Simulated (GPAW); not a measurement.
# How CuAu absorbs and reflects light

Aim: the dielectric function of CuAu, and the optical constants that follow from it. The cell comes from an older database entry, whose edges can differ from later determinations, mostly by under a per cent.

Calculated with GPAW 26.7.0; DFT, PBE, plane-wave PAW (GPAW data sets), scalar-relativistic, RPA, optical limit.

The database entry behind the starting cell is an old determination (1936), so it need not match the best structure at ambient conditions.

## (1) The structure

Symmetry: P4/mmm, No. 123, tetragonal system. The conventional cell has a = 2.811 Å, b = 2.811 Å, c = 3.685 Å, α = 90.00°, β = 90.00°, γ = 90.00°. Nearest to Au lie 8 Cu at 2.71 Å and 4 Au at 2.81 Å. Nearest to Cu lie 8 Au at 2.71 Å and 4 Cu at 2.81 Å. Farther neighbours are not listed.

As a file:

```cif
data_structure
_symmetry_space_group_name_H-M 'P4/mmm'
_symmetry_Int_Tables_number 123
_cell_length_a 2.8107
_cell_length_b 2.8107
_cell_length_c 3.6850
_cell_angle_alpha 90.000
_cell_angle_beta 90.000
_cell_angle_gamma 90.000
_cell_volume 29.11
loop_
_atom_site_label
_atom_site_type_symbol
_atom_site_symmetry_multiplicity
_atom_site_Wyckoff_symbol
_atom_site_fract_x
_atom_site_fract_y
_atom_site_fract_z
_atom_site_occupancy
Au1 Au 1 a 0.00000 0.00000 0.00000 1
Cu1 Cu 1 d 0.50000 0.50000 0.50000 1
```

## (2) Bands for the response

At the fixed density, many empty bands are solved on the mesh of the response, since the spectrum sums over them.

This step: DFT, PBE, plane-wave PAW (GPAW data sets), scalar-relativistic, bands at fixed density (GPAW 26.7.0).

File nscf.py:

```python
from ase.dft.bandgap import bandgap
from gpaw import GPAW, FermiDirac

calc = GPAW('gs.gpw').fixed_density(kpts={'size': (15, 15, 12), 'gamma': True}, nbands=33, convergence={'bands': 27},
                                    occupations=FermiDirac(0.05), txt='nscf.txt')
print('gap (eV)', bandgap(calc, output=None)[0])
print('direct gap (eV)', bandgap(calc, direct=True, output=None)[0])
print('top band over the Fermi level (eV)', min(calc.get_eigenvalues(kpt=k)[26] for k in range(len(calc.get_ibz_k_points()))) - calc.get_fermi_level())
calc.write('full.gpw', mode='all')
```

On the command line:

```
OMP_NUM_THREADS=1 python nscf.py
```

Numbers of over 12 decimals in the logs are rounded to 6 here.

The program printed:

```text
Diagonalizing LCAO Hamiltonian
Converting LCAO to pw mode
convergence criteria:
- Maximum integral of absolute [eigenst]ate change: 4e-08 eV^2 / valence electron
maximum number of iterations: 150

SCF iterations
|iter     |      energy | eigst |  dens |
|iter:   1||             | +2.62 |       |
|iter:   2||             | +0.66 |       |
|iter:   3||             | -1.02 |       |
|iter:   4||             | -2.26 |       |
|iter:   5||             | -3.53 |       |
|iter:   6||             | -4.49 |       |
|iter:   7||             | -5.44 |       |
|iter:   8||             | -6.21 |       |
|iter:   9||             | -6.87 |       |
|iter:  10||             | -7.40c|       |
SCF steps: 10
  __  _  _
 | _ |_)|_||  |
 |__||  | ||/\| - 26.7.0

Versions:
  Python: 3.12.14
  ASE:    3.29.0
  Numpy:  2.5.5
  Scipy:  1.18.1
  Libxc:  7.0.0

Input parameters:
  mode=PW(ecut=500.0),
  convergence={'bands': 27},
  gpts=array([15, 15, 20]),
  kpts=MonkhorstPack(size=(15, 15, 12), gamma=True),
  maxiter=150,
  nbands=33,
  occupations=Occupations(name='fermi-dirac', width=0.05, fixmagmom=False),
  parallel={},
  xc=XC(name='PBE')

--- standard output ---
gap (eV) 0.0
direct gap (eV) 0.0
top band over the Fermi level (eV) 29.864564
```

It took 77 s on 1 thread of Arm Neoverse V2, shared host; peak memory 0.28 GiB.

## (3) Dielectric function, RPA

Local fields let the induced charge screen the field inside the cell, which as a rule lowers ε, most along directions where the density is uneven.

This step: DFT, PBE, plane-wave PAW (GPAW data sets), scalar-relativistic, RPA, optical limit (GPAW 26.7.0).

File df.py:

```python
from gpaw.response.df import DielectricFunction

df = DielectricFunction('full.gpw', frequencies={'type': 'nonlinear', 'domega0': 0.03, 'omega2': 8},
                        ecut=50,
                        eta=0.15,
                        nbands=27,
                        rate=0.05,
                        txt='df.txt')
for direction in ['x', 'z']:
    df.get_dielectric_function(xc='RPA', direction=direction, filename=f'df_{direction}.csv')
```

On the command line:

```
OMP_NUM_THREADS=1 python df.py
```

The program printed:

```text
Using integrator: PointIntegrator
NonLinearFrequencyDescriptor(from 0.000 to 49.845 eV, 465 points)
Nonperiodic BCs:  [False False False]
Using integrator: PointIntegrator
NonLinearFrequencyDescriptor(from 0.000 to 49.845 eV, 465 points)
Nonperiodic BCs:  [False False False]
Using integrator: PointIntegrator

Calculating chi0 body with:
    Ground state adapter containing:
    Number of spins: 1
    Number of kpoints: 2700
    Number of irreducible kpoints: 252
    Number of completely occupied states: 10
    Number of partially occupied states: 12

    Linear response parametrization:
    q_c: [0.0, 0.0, 0.0]
    Number of frequency points: 465
    Planewave cutoff: 50.0
    Number of bands: 27
    Number of planewaves: 29
    Broadening (eta): 0.15

Integrating chi0 body.

Symmetries of q_c:
    Direct symmetries (Uq -> q): 16
    Indirect symmetries (TUq -> q): 0
In total 16 allowed symmetries.

252 groups of equivalent kpoints. 90.666667% reduction.

Integral kind: spectral function

Calculating chi0 optical extensions with:
    Ground state adapter containing:
    Number of spins: 1
    Number of kpoints: 2700
    Number of irreducible kpoints: 252
    Number of completely occupied states: 10
    Number of partially occupied states: 12

    Linear response parametrization:
    Number of frequency points: 465
    Planewave cutoff: 50.0
    Number of bands: 27
    Number of planewaves: 29
    Broadening (eta): 0.15
Integrating chi0 head and wings.

Symmetries of q_c:
    Direct symmetries (Uq -> q): 16
    Indirect symmetries (TUq -> q): 0
In total 16 allowed symmetries.

252 groups of equivalent kpoints. 90.666667% reduction.

Integral kind: spectral function wings

Calculating drude chi0 with:
    Number of frequency points:465
    Plasma frequency decay rate: 0.05 eV

    Ground state adapter containing:
    Number of spins: 1
    Number of kpoints: 2700
    Number of irreducible kpoints: 252
    Number of completely occupied states: 10
    Number of partially occupied states: 12

Symmetries of q_c:
    Direct symmetries (Uq -> q): 16
    Indirect symmetries (TUq -> q): 0
In total 16 allowed symmetries.

252 groups of equivalent kpoints. 90.666667% reduction.

Integral kind: intraband
Plasma frequency:
[[7.25+0.j 0.  +0.j 0.  +0.j]
 [0.  +0.j 7.25+0.j 0.  +0.j]
 [0.  +0.j 0.  +0.j 6.4 -0.j]]
```

It took 14 s on 1 thread; peak memory 0.27 GiB.

Sum at mesh points, not converged in k. The Im ε by photon energy; read off at these points:

```csv
photon energy (eV),E ∥ x,E ∥ z
0.500,42.3,60.5
0.750,14.6,30.2
1.000,13.4,10.4
1.212,21.4,6.57
1.250,20.6,6.42
1.500,8.56,6.36
1.750,6.79,7.55
2.000,7.20,6.29
2.250,6.81,8.01
2.394,7.39,8.94
2.500,7.77,8.48
2.750,6.86,7.27
3.000,6.47,5.90
3.250,8.97,8.24
3.302,8.85,8.35
3.500,8.93,7.79
3.552,9.01,7.67
3.750,8.49,6.66
4.000,6.90,5.65
4.250,5.16,4.17
4.500,5.07,4.25
4.750,4.79,4.25
5.000,5.25,4.50
5.250,4.79,4.17
5.500,4.67,3.81
5.750,3.94,3.53
6.000,3.53,3.59
6.250,3.70,3.80
6.500,3.76,4.14
6.750,3.78,4.15
7.000,3.27,3.71
7.250,3.11,3.20
7.500,3.23,2.83
7.750,2.86,2.81
8.000,2.97,2.87
8.250,2.64,2.60
8.500,2.55,2.34
8.750,2.64,2.38
9.000,2.58,2.23
9.250,2.28,2.11
9.500,2.27,2.25
9.750,2.28,2.11
10.000,2.40,2.11
10.250,2.16,2.16
10.500,1.85,1.94
10.750,1.78,1.81
11.000,1.76,1.91
11.250,1.86,1.86
11.500,2.00,1.97
11.750,1.83,2.06
12.000,1.83,1.90
12.250,1.72,1.70
12.500,1.65,1.82
12.750,1.66,1.80
13.000,1.71,1.72
13.250,1.65,1.60
13.500,1.66,1.43
13.750,1.62,1.39
```

Values under 1 per cm are given as 1; sum at mesh points, not converged in k. Table of absorption coefficient by photon energy:

```csv
photon energy (eV),E ∥ x (1/cm),E ∥ z (1/cm)
0.492,7.0e5,6.3e5
1.010,5.8e5,6.5e5
1.486,7.0e5,5.3e5
1.985,5.7e5,4.8e5
2.508,5.7e5,5.9e5
3.018,5.2e5,5.2e5
3.510,7.8e5,7.6e5
3.980,9.2e5,8.2e5
4.516,8.3e5,7.0e5
4.981,8.9e5,7.7e5
5.515,9.5e5,7.9e5
6.021,8.9e5,7.6e5
6.494,9.4e5,8.8e5
6.985,9.9e5,1.0e6
7.496,1.0e6,9.6e5
8.026,1.1e6,1.0e6
8.516,1.0e6,9.6e5
9.023,1.1e6,9.7e5
9.483,1.0e6,9.7e5
10.026,1.2e6,9.9e5
10.519,1.1e6,1.0e6
11.029,1.0e6,1.0e6
11.479,1.1e6,1.0e6
12.023,1.1e6,1.2e6
12.504,1.1e6,1.1e6
13.000,1.2e6,1.2e6
13.512,1.2e6,1.2e6
```

Sum at mesh points, not converged in k. The loss function −Im 1/ε at q → 0 by energy loss; read off at these points:

```csv
energy loss (eV),E ∥ x,E ∥ z
0.50,0.00112,0.00240
1.00,0.0113,0.00599
1.50,0.0182,0.0396
2.00,0.0779,0.120
2.50,0.120,0.111
2.94,0.165,0.166
3.00,0.153,0.169
3.50,0.112,0.125
4.00,0.123,0.154
4.50,0.183,0.232
5.00,0.185,0.222
5.50,0.204,0.262
6.00,0.272,0.272
6.50,0.264,0.237
7.00,0.296,0.265
7.50,0.304,0.347
8.00,0.331,0.347
8.50,0.389,0.426
9.00,0.382,0.448
9.50,0.440,0.440
10.00,0.414,0.468
10.50,0.536,0.514
10.88,0.577,0.525
11.00,0.565,0.509
11.50,0.498,0.485
12.00,0.547,0.527
12.50,0.603,0.539
13.00,0.580,0.581
13.50,0.601,0.698
```

Sum at mesh points, not converged in k. Reflectivity at normal incidence against photon energy; read off at these points:

```csv
photon energy (eV),E ∥ x (%),E ∥ z (%)
0.5,96.9,94.1
1.0,87.7,92.7
1.5,84.7,76.2
2.0,61.3,50.7
2.5,44.7,45.6
3.0,32.9,34.0
3.5,41.7,41.6
4.0,47.3,43.4
4.5,38.5,31.3
5.0,36.0,30.5
5.5,35.8,28.3
6.0,31.2,22.9
6.5,28.8,25.5
7.0,29.8,30.3
7.5,28.3,26.6
8.0,27.1,24.8
8.5,24.6,22.8
9.0,25.4,21.6
9.5,21.8,18.8
10.0,23.7,18.1
10.5,21.7,19.2
11.0,17.3,15.9
11.5,18.5,15.5
12.0,18.5,19.1
12.5,17.3,16.3
13.0,17.0,18.1
13.5,17.6,18.0
```

The Im ε, E ∥ x has structure finer than the step of the table below, so its rows give means over 0.5 eV, whole bins alone (the curve runs from 0.305 to 14.0 eV). Peaks (eV: height): without local fields 1.18: 21.5, 3.22: 8.94; with local fields 1.21: 21.4, 3.55: 9.01.

Sum at mesh points, not converged in k. Table of Im ε, E ∥ x by photon energy; means over each step:

```
photon energy (eV)  without local fields  with local fields
               1.0                  15.8               15.5
               1.5                  10.4               10.7
               2.0                  6.93               6.93
               2.5                  7.46               7.47
               3.0                  7.11               7.13
               3.5                  8.75               8.82
               4.0                  6.72               6.79
               4.5                  4.96               4.98
               5.0                  5.05               5.05
               5.5                  4.56               4.55
               6.0                  3.65               3.64
               6.5                  3.81               3.81
               7.0                  3.32               3.33
               7.5                  3.10               3.12
               8.0                  2.85               2.85
               8.5                  2.59               2.58
               9.0                  2.55               2.54
               9.5                  2.28               2.26
              10.0                  2.37               2.33
              10.5                  1.96               1.90
              11.0                  1.84               1.77
              11.5                  2.01               1.93
              12.0                  1.88               1.80
              12.5                  1.77               1.67
              13.0                  1.79               1.68
              13.5                  1.77               1.66
```

Optical constants at common wavelengths, from n + ik = √ε:

```csv
wavelength (nm),n x,k x,R (%) x,1/α x,n z,k z,R (%) z,1/α z
1550,0.81,8.032,95.2,15 nm,1.47,8.278,92.1,15 nm
1064,1.99,5.241,78.1,16 nm,0.67,5.139,90.8,16 nm
633,1.24,2.882,62.7,17 nm,1.30,2.438,53.8,21 nm
450,1.58,2.158,44.1,17 nm,1.67,2.165,43.5,17 nm
405,2.07,1.749,33.7,18 nm,1.84,1.685,32.5,19 nm
308,1.48,2.260,47.4,11 nm,1.36,2.011,43.5,12 nm
193,1.32,1.432,29.0,11 nm,1.51,1.299,24.4,12 nm
```

A polished face would reflect 48 % of daylight and look faintly red (CIE x = 0.335, y = 0.337 under D65).

## (4) Outcome

What this shows: At this level (PBE, RPA) CuAu is a metal. The mesh is too coarse to trust the carriers' weight, the reflectivity or the colour to better than tens of per cent. A polished face would reflect 48 % of daylight and look faintly red (CIE x = 0.335, y = 0.337 under D65). The carriers' damping of 0.05 eV is typed, not computed; it shapes the response at the lowest energies. Spin-orbit coupling is left out although heavy atoms are present. In this version of GPAW the matrix elements of the optical limit are incomplete, which can lower ε − 1 by up to a tenth where first-row anions or d states rule, and shift it by more in d metals. GPAW's carrier term has the form −ωp²/(ω + i·rate)², which damps like twice the rate and fails at low energy, so the curves leave the lowest energies out. The sum runs over mesh points 0.15 Å⁻¹ apart with no interpolation, so peaks are partly noise of the mesh, and the Drude plasma energy, a sum over the Fermi surface, isn't converged.

[Machine, clock and banner lines and Python warnings are left out of the logs.]

[Logs are printed without paths, hosts, clocks, repeated set-up lines and the standing remarks that a program may print on its own settings, such as how far it seeks lower states.]

[Hosts, paths, dates, database ids (printed as entryN), source tags and the programs' standing remarks are cut or masked in the printed files.]
